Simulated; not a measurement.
In doubt: masses and optical values from hybrid runs of this build are listed as unsure (in some of the runs), which bears on the screening that GW takes from such a start.

System: Be5Pt (F-43m).

```yaml
crystal:
  lattice:
    - [0.00000, 2.98130, 2.98130]
    - [2.98130, 0.00000, 2.98130]
    - [2.98130, 2.98130, 0.00000]
  atoms:
    - { symbol: Be, position: [0.25000, 0.25000, 0.25000] }
    - { symbol: Be, position: [0.62426, 0.62426, 0.12721] }
    - { symbol: Be, position: [0.62426, 0.12721, 0.62426] }
    - { symbol: Be, position: [0.12721, 0.62426, 0.62426] }
    - { symbol: Be, position: [0.62426, 0.62426, 0.62426] }
    - { symbol: Pt, position: [0.00000, 0.00000, 0.00000] }
```

The cell and positions are those that the Materials Project relaxed with its own functionals (PBE, PBE+U or r2SCAN), kept fixed. Spin-orbit coupling is left out unless a run names it.

Gaps computed with an electronic-structure code without a self-energy: HSE06 0.37 eV.

Q: Estimate the G0W0@HSE06 gap with 6×6×6 mesh, 315 empty bands, screening to 190 eV, hard PAW files.

About 0.68 eV: on its mesh the run moves the gap from 0.50 eV by +0.18 eV. A band edge moves to another state on the way. Bands and cutoff are finite, so the gap is not at the basis limit. The miss can reach some tenths of an eV and take either sign; the mesh is an error of its own. The runs have no spin polarisation. For a closed low-spin shell that is the natural state; where a d or f shell is open it is a constraint, and the gap is then not the crystal's own. With d states at the gap, one-shot GW leans hard on its start. The many-body steps are scalar-relativistic: spin-orbit coupling is not in them.

Run times and hardware (HSE06, Be5Pt, 6 atoms), all on 1 × NVIDIA H100 80GB HBM3 (shared by up to 3 runs) with 4 threads of AMD EPYC 7R13 (Zen 3), shared host:

| run | k-mesh | cutoff | empty bands | screening cutoff | frequencies | wall time |
| --- | --- | --- | --- | --- | --- | --- |
| SCF and bands | 4×4×4 | 420 eV | – | – | – | 9.7 s |
| G0W0 | 6×6×6 | 960 eV | 315 | 190 eV | contour deformation | 99 s |

[Paths, hosts, dates, memory and timing lines, banners, echoed tables and standing remarks are left out of the program output.]

[Logs are printed without paths, hosts, clocks, repeated set-up lines and the standing remarks that a program may print on its own settings, such as how far it seeks lower states.]

[Runs of the session that timed out or met a known fault of the program may be left out.]

[Cells called generated may have been cut or substituted from an entry of the Crystallography Open Database or the Materials Project.]

[Hosts, paths, dates, database ids (printed as entryN), source tags and the programs' standing remarks are cut or masked in the printed files.]
